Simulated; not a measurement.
# Quasiparticle gap of Si2N2O (Sinoite)

How far does one-shot GW move the LDA gap of Si2N2O (Sinoite)?

Program: an electronic-structure code. Level of theory: LDA, then G0W0 on it, plane waves, PAW. Results are calculated unless marked as measured.

### Step 1. The structure

Symmetry: Cmc2_1, No. 36, orthorhombic system. The conventional cell has a = 8.869 Å, b = 5.493 Å, c = 4.849 Å, α = 90.00°, β = 90.00°, γ = 90.00°. Nearest to Si lie 1 O at 1.62 Å and 3 N at 1.72 Å. N has 3 Si at 1.72 Å nearest. Nearest to O lie 2 Si at 1.62 Å. Farther neighbours and most contacts between anions are not listed.

Structure file:

```cif
data_structure
_symmetry_space_group_name_H-M 'Cmc2_1'
_symmetry_Int_Tables_number 36
_cell_length_a 8.8690
_cell_length_b 5.4930
_cell_length_c 4.8490
_cell_angle_alpha 90.000
_cell_angle_beta 90.000
_cell_angle_gamma 90.000
_cell_volume 236.23
loop_
_atom_site_label
_atom_site_type_symbol
_atom_site_symmetry_multiplicity
_atom_site_Wyckoff_symbol
_atom_site_fract_x
_atom_site_fract_y
_atom_site_fract_z
_atom_site_occupancy
Si1 Si 8 b 0.17712 0.84974 0.72439 1
N1 N 8 b 0.21948 0.87648 0.38023 1
O1 O 4 a 0.50000 0.29221 0.77477 1
```

Geometry: measured cell, ions relaxed with LDA. The runs that relaxed it are not among those shown.

The logs state that the PAW files were generated under PBE.

### Step 2. Bands along the symmetry lines

Levels along a band path and on the mesh show where this functional puts the band edges.

This step: DFT, LDA, plane waves, PAW; PAW set soft_1.

The input, input.yaml:

```yaml
crystal:
  lattice:
    - [4.4345, -2.7465, 0.0]
    - [4.4345, 2.7465, 0.0]
    - [0.0, 0.0, 4.849]
  atoms:
    - { symbol: Si, position: [0.0268637667, 0.3273850703, 0.2756089553] }
    - { symbol: Si, position: [0.9731362333, 0.6726149297, 0.7756089553] }
    - { symbol: Si, position: [0.6726149297, 0.9731362333, 0.2756089553] }
    - { symbol: Si, position: [0.3273850703, 0.0268637667, 0.7756089553] }
    - { symbol: "N", position: [0.0959594669, 0.3430010005, 0.6197741386] }
    - { symbol: "N", position: [0.9040405331, 0.6569989995, 0.1197741386] }
    - { symbol: "N", position: [0.6569989995, 0.9040405331, 0.6197741386] }
    - { symbol: "N", position: [0.3430010005, 0.0959594669, 0.1197741386] }
    - { symbol: O, position: [0.7922063002, 0.2077936998, 0.2252338121] }
    - { symbol: O, position: [0.2077936998, 0.7922063002, 0.7252338121] }
kpoints:
  mp_grid: { grid: [6, 6, 6] }
  band_path:
    path:
      - [[0.0, 0.0, 0.0], [0.5, 0.5, 0.0], [0.65410192, 0.34589808, 0.0]]
      - [[0.34589808, -0.34589808, 0.0], [0.0, 0.0, 0.0], [0.0, 0.0, -0.5], [0.34589808, -0.34589808, -0.5]]
      - [[0.65410192, 0.34589808, -0.5], [0.5, 0.5, -0.5], [0.5, 0.5, 0.0]]
      - [[0.0, 0.0, 0.0], [0.5, 0.0, 0.0], [0.5, 0.0, -0.5], [0.0, 0.0, -0.5], [0.5, 0.5, -0.5]]
    npoints: 10
hamiltonian:
  xc: lda
  pseudopotentials: { kind: paw, paw: { folder: soft_1 }, xc_functional: pbe }
scf:
  occupations: { method: fermi_dirac, width: 0.02 }
  n_extra_bands: 7
output:
  eigenvalues: true
  write_density: true
  write_potential: true
  elf: true
  volumetric_format: npy
```

The run is started by

```sh
$ dft run input.yaml --threads 3 --pin off --max-ram 92160MiB --backend cuda --events-out ev --progress --plain --runs-dir out --devices 1 --max-vram 13GiB
```

Numbers of over 12 decimals in the logs are rounded to 6 here.

The program printed:

```text
scf.n_extra_bands = 7 over 24 filled bands (N_el = 48.0): the run solves 31 bands
GPUs: using 1 of 1 available (devices: 1).
Engine: dft, x86_64-unknown-linux-gnu
Pseudopotentials: kind: paw
Pseudopotential: Si, paw, valence charge 4, recommended cutoff 420 eV (normal), soft_1/Si.paw
Pseudopotential: N, paw, valence charge 5, recommended cutoff 420 eV (normal), soft_1/N.paw
Pseudopotential: O, paw, valence charge 6, recommended cutoff 420 eV (normal), soft_1/O.paw
Functional definition: SPW92
  exchange = slater_x
  correlation = pw_c
device memory: the entry about to start is reckoned to put 3.1 GiB on a device that reports 37.0 GiB free (of which the cap on the GPU budget leaves the run 13.0 GiB)
GPU FFT provider: cuFFT
GPU libraries: cuBLAS 13.8.2, cuFFT 12.4.0, cuSOLVER 12.3.4
Crystal: 10 atoms, lattice volume = 118.115 Å³
Basis set: ecut = 420 eV, 2291 PW (Γ)
Bands: 31, of which v1, the nominal top of the filled ones, is band 24 counted from 1 (23 counted from 0)
Symmetry: 4 space group operations
Space group: Cmc21 (ITA 36), of the structure as read, at distance tolerance 4.9e-5 Å
k-points: 52 of 216 (time reversal used)
Non-local potential: Si, projectors of the file, l = 0: 2, l = 1: 2, l = 2: 1
Non-local potential: N, projectors of the file, l = 0: 2, l = 1: 2, l = 2: 1
Non-local potential: O, projectors of the file, l = 0: 2, l = 1: 2, l = 2: 1
PAW form: soft (Blöchl's): semilocal exchange-correlation on the pseudo side does not see the compensation charge
PAW frozen core: Si, regenerated for the run's functional, and the local potential with it (the file was generated under x = pbe(κ = 0.804, μ = 0.219515), c = pbe(β = 0.066725))
PAW frozen core: N, regenerated for the run's functional, and the local potential with it (the file was generated under x = pbe(κ = 0.804, μ = 0.219515), c = pbe(β = 0.066725))
PAW frozen core: O, regenerated for the run's functional, and the local potential with it (the file was generated under x = pbe(κ = 0.804, μ = 0.219515), c = pbe(β = 0.066725))
PAW one-centre angular grid: Si, 110 points (default); XC on 64 Gauss nodes
PAW one-centre angular grid: N, 110 points (default); XC on 64 Gauss nodes
PAW one-centre angular grid: O, 110 points (default); XC on 64 Gauss nodes
Initial density: superposition of atomic densities (chi_scale 0.1, normalization cell, long waves kept (reshape's long-wave potential 0.08 eV rms))
Initial wavefunctions: pseudopotential atomic-orbital guess
GPU buffer pool allocated for 46656 grid points (all kernels)
GPU transforms: local potential and band sums: pruned to the plane-wave sphere, on 36×36×36
Functional: x = slater, c = lda
SCF iter   1: F=—  HF=-5061.955272 eV  |F-HF|=—  |Δ(HF+E_count)|=         —  Δρ=1.45e-1  dr2=2.66e1  ethr=3.10e-3  ⟨swp⟩=8.3  Hψ=8786  notcnv=0
preconditioner: auto → Resta (q_TF=auto, 2.348 Å⁻¹)  ε∞=3.4  [insulator: Δε(μ)=6.219 eV  Ē_g=15.435 eV  σ=0.020 eV  W_gap=1.00  n_scr=22 (ndim 8)  ℏωp=23.7 eV  f_vac=0.035  D(μ)=0.00/eV (n_scr^D=0)  ε∞_Penn≈3.4]
SCF iter   2: F=—  HF=-5053.791433 eV  |F-HF|=—  |Δ(HF+E_count)|=    8.16e0  Δρ=4.56e-2  dr2=1.52e0  ethr=3.10e-3  ⟨swp⟩=3.9  Hψ=4722  notcnv=0  defer=104
SCF iter   3: F=—  HF=-5053.410367 eV  |F-HF|=—  |Δ(HF+E_count)|=   3.81e-1  Δρ=2.25e-2  dr2=4.18e-1  ethr=3.10e-3  ⟨swp⟩=3.1  Hψ=2394  notcnv=0  defer=52
SCF iter   4: F=—  HF=-5053.284782 eV  |F-HF|=—  |Δ(HF+E_count)|=   1.26e-1  Δρ=5.78e-3  dr2=3.10e-2  ethr=8.72e-4  ⟨swp⟩=4.0  Hψ=3234  notcnv=0  defer=52
SCF iter   5: F=—  HF=-5053.277768 eV  |F-HF|=—  |Δ(HF+E_count)|=   7.01e-3  Δρ=1.66e-3  dr2=3.76e-3  ethr=6.45e-5  ⟨swp⟩=2.7  Hψ=3630  notcnv=0  defer=52
SCF iter   6: F=—  HF=-5053.278159 eV  |F-HF|=—  |Δ(HF+E_count)|=   3.91e-4  Δρ=3.50e-4  dr2=2.00e-4  ethr=7.84e-6  ⟨swp⟩=2.9  Hψ=2484  notcnv=0  defer=52
SCF iter   7: F=—  HF=-5053.278208 eV  |F-HF|=—  |Δ(HF+E_count)|=   4.91e-5  Δρ=7.47e-5  dr2=8.28e-6  ethr=4.16e-7  ⟨swp⟩=2.7  Hψ=3070  notcnv=0  defer=52
SCF iter   8: F=—  HF=-5053.278307 eV  |F-HF|=—  |Δ(HF+E_count)|=   9.86e-5  Δρ=1.26e-5  dr2=2.06e-7  ethr=1.73e-8  ⟨swp⟩=2.2  Hψ=2741  notcnv=0  defer=52
SCF iter   9: F=-5053.278307 eV  HF=-5053.278307 eV  |F-HF|=2.23e-9  |Δ(HF+E_count)|=   1.15e-7  Δρ=2.12e-6  dr2=6.80e-9  ethr=2.08e-10  ⟨swp⟩=13.1  Hψ=7369  notcnv=0
SCF 1 converged in 9 iterations: F = -5053.278307 eV  dr2 = 6.80e-9
  greatest PAW one-centre occupation: 0.856 electrons in one spin orbital (limit 2), on the O atom at site 9 (counted from 0), in its partial waves of l = 0
device memory: the entry about to start is reckoned to put 1.8 GiB on a device that reports 39.0 GiB free (of which the cap on the GPU budget leaves the run 13.0 GiB)
NSCF: frozen V_eff on 114 k-points
SCF converged after 9 iterations
Free energy (F): -5053.278307 eV
Harris-Foulkes:  -5053.278307 eV  (|F-HF|=2.23e-9)
Internal energy: -5053.278307 eV  (E = F + TS)
E sigma→0 (E₀):  -5053.278307 eV
Fermi energy:    7.686750 eV
--- Per-component energies (eV) ---
  E_band       = -93.449275
  E_kinetic    = 1053.538915
  E_local      = -2208.847582  (includes V_loc(G=0)·N_el)
  E_nonlocal   = 344.093410
  E_hartree    = 794.564356
  E_xc         = -607.330151
  E_vxc        = -682.684392  (∫ρ·V_xc dr)
  E_paw        = -2724.662969  (= ΣΔE_a)
  E_vpaw       = -188.681955  (= ΣTr[D̂ρ^β])
  E_aug_tail   = 0.005322  (compensation charges beyond the density's cutoff)
  E_ewald      = -1705.490949
  E_core_change = 0.851342  (= ΣΔE_core)
  E_smearing   = -0.000000  (= −TS)
  E_closure    = 0.000000  (closes the sum)
  Σ components = -5053.278307   (vs F -5053.278307, Δ=0.00e0)
--- Band table (eV; the first three rows and the last of 52) ---
  k-point 0: bands = [... 20 lower, 3.4698, 4.1062, 4.3744, 5.2116, 10.1537, 11.5751, 11.6242, 12.3951, ... 3 higher]
  k-point 1: bands = [... 20 lower, 3.4243, 4.0437, 4.4773, 5.1786, 10.4873, 11.6035, 11.9300, 12.3404, ... 3 higher]
  k-point 2: bands = [... 20 lower, 3.3848, 3.9118, 4.7287, 5.1258, 11.2262, 11.4382, 11.5268, 11.5853, ... 3 higher]
  k-point 51: bands = [... 20 lower, 3.5841, 3.5841, 4.5599, 4.5599, 11.2031, 11.2031, 12.1146, 12.1146, ... 3 higher]
```

The job ended after 10 s (1 × NVIDIA H100 80GB HBM3 (shared by 6 runs) with 3 threads of AMD EPYC 7R13 (Zen 3), shared host; peak memory 0.89 GiB).

The column dr2 measures how far the density is from self-consistency, as an energy; F and HF (Harris–Foulkes) agree once it is small.

This step gave:

| Property | Result |
| --- | --- |
| filled bands | 24 |
| gap | 4.942 eV |
| valence top at | Γ |
| conduction bottom at | Γ |
| least direct gap | 4.942 eV |

Over mesh and path the gap is 4.942 eV, direct, at k = Γ.

Electronic bands along the path, in eV, zero at the top of the highest nominally filled band:

```csv
point,band 21,band 22,band 23,band 24,band 25,band 26,band 27,band 28
Γ,-1.74,-1.11,-0.84,0.00,4.94,6.36,6.41,7.18
halfway,-1.94,-1.03,-0.62,-0.15,5.84,5.84,6.90,7.24
Y,-2.28,-1.00,-0.49,-0.28,6.30,6.49,7.02,7.35
halfway,-2.28,-0.92,-0.70,-0.36,6.37,6.57,7.05,7.36
F0,-2.16,-1.13,-0.71,-0.56,6.42,6.77,7.18,7.29
jump to Δ0,-2.16,-1.13,-0.71,-0.56,6.42,6.77,7.18,7.29
halfway,-1.91,-1.23,-0.98,-0.21,5.85,6.43,6.95,7.44
Γ,-1.74,-1.11,-0.84,0.00,4.94,6.36,6.41,7.18
halfway,-1.83,-1.23,-0.62,-0.06,5.62,6.35,6.80,6.89
Z,-1.50,-1.50,-0.23,-0.23,5.75,5.75,6.36,6.36
halfway,-1.46,-1.46,-0.61,-0.61,6.38,6.38,6.41,6.41
B0,-1.35,-1.35,-1.06,-1.06,6.52,6.52,6.98,6.98
jump to G0,-1.35,-1.35,-1.06,-1.06,6.52,6.52,6.98,6.98
halfway,-1.56,-1.56,-0.78,-0.78,6.14,6.14,6.90,6.90
T,-1.63,-1.63,-0.65,-0.65,5.99,5.99,6.90,6.90
halfway,-2.09,-1.13,-0.56,-0.51,6.57,6.59,6.76,7.02
Y,-2.28,-1.00,-0.49,-0.28,6.30,6.49,7.02,7.35
jump to Γ,-1.74,-1.11,-0.84,0.00,4.94,6.36,6.41,7.18
halfway,-1.87,-1.09,-0.89,-0.18,5.68,6.30,6.83,7.38
S,-1.89,-1.34,-0.73,-0.44,6.69,6.76,6.91,6.98
halfway,-1.95,-1.25,-0.78,-0.53,6.30,6.37,6.71,7.28
R,-1.51,-1.51,-0.72,-0.72,6.75,6.75,6.86,6.86
halfway,-1.53,-1.53,-0.45,-0.45,6.12,6.12,6.47,6.47
Z,-1.50,-1.50,-0.23,-0.23,5.75,5.75,6.36,6.36
halfway,-1.71,-1.71,-0.38,-0.38,5.82,5.82,6.78,6.78
T,-1.63,-1.63,-0.65,-0.65,5.99,5.99,6.90,6.90
```

Valence density in the ac plane of the conventional cell at fractional y = 0.124, with atoms of Si and N within 0.2 Å of it. It is the smooth field of the valence electrons, not physical close to the nuclei.

Values in e/Å³, 7 rows by 16 columns, each cell a mean:
```
0.0 0.2 1.4 3.3 2.2 0.4 0.1 0.1 0.1 0.1 0.2 1.4 3.3 2.1 0.3 0.1
0.0 0.1 0.8 1.9 1.3 0.3 0.1 0.3 0.3 0.2 0.2 0.9 1.9 1.2 0.2 0.0
0.0 0.1 0.1 0.2 0.2 0.1 0.1 0.1 0.1 0.1 0.1 0.2 0.2 0.2 0.1 0.0
0.2 0.1 0.1 0.2 0.1 0.1 0.0 0.0 0.0 0.0 0.1 0.1 0.2 0.1 0.1 0.2
1.9 0.7 0.3 0.3 0.3 0.1 0.0 0.0 0.0 0.0 0.1 0.2 0.3 0.2 0.5 1.5
1.7 0.7 0.2 0.2 0.2 0.1 0.0 0.0 0.0 0.0 0.1 0.2 0.3 0.2 0.5 1.4
0.2 0.2 0.6 1.1 0.6 0.1 0.0 0.0 0.0 0.0 0.1 0.4 1.1 0.8 0.3 0.2
```
Columns run along a (8.9 Å), rows up along c (4.8 Å), edges of the conventional cell, whose origin can differ from the input's. Atoms in or near the plane, at fractional coordinates: Si at (0.82, 0.22), Si at (0.18, 0.22), N at (0.78, 0.88), N at (0.22, 0.88).

ELF in the ac plane of the conventional cell at fractional y = 0.124, with atoms of Si and N within 0.2 Å of it. It is the smooth field of the valence electrons, not physical close to the nuclei.

Ten even steps from '0' (0.00) to '9' (0.87), each cell a mean:
```
0148857972024311488579620
0158725972147621587258730
0158977962268741488789720
0036777641268741257777410
0002332211146531122332100
1000000000012210000000000
5311111000000000001111124
8742232110000000112322368
9862223210000000123322489
8973222210000000122222599
8862222210000000012232478
6534687520000000146875345
1137999851001000379998411
```
Columns run along a (8.9 Å), rows up along c (4.8 Å), edges of the conventional cell, whose origin can differ from the input's. Atoms in or near the plane, at fractional coordinates: Si at (0.82, 0.22), Si at (0.18, 0.22), N at (0.78, 0.88), N at (0.22, 0.88).

[end of part 1 of 2]

[Paths, hosts, dates, memory and timing lines, banners, echoed tables and standing remarks are left out of the program output.]

[Logs are printed without paths, hosts, clocks, repeated set-up lines and the standing remarks that a program may print on its own settings, such as how far it seeks lower states.]

[Runs of the session that timed out or met a known fault of the program may be left out.]

[Cells called generated may have been cut or substituted from an entry of the Crystallography Open Database or the Materials Project.]

[Hosts, paths, dates, database ids (printed as entryN), source tags and the programs' standing remarks are cut or masked in the printed files.]

[Where an RPA ε∞ is given, it is that of the G0W0 mesh and is not shown converged in it. Names of k-points follow the symmetry that the program found, which can be lower than the space group named. Band edges on a path are those of the sampled points; other points can move an edge, and change direct to indirect where valleys lie close.]

[Hybrid gaps are those of their k-mesh and are not shown converged in it.]
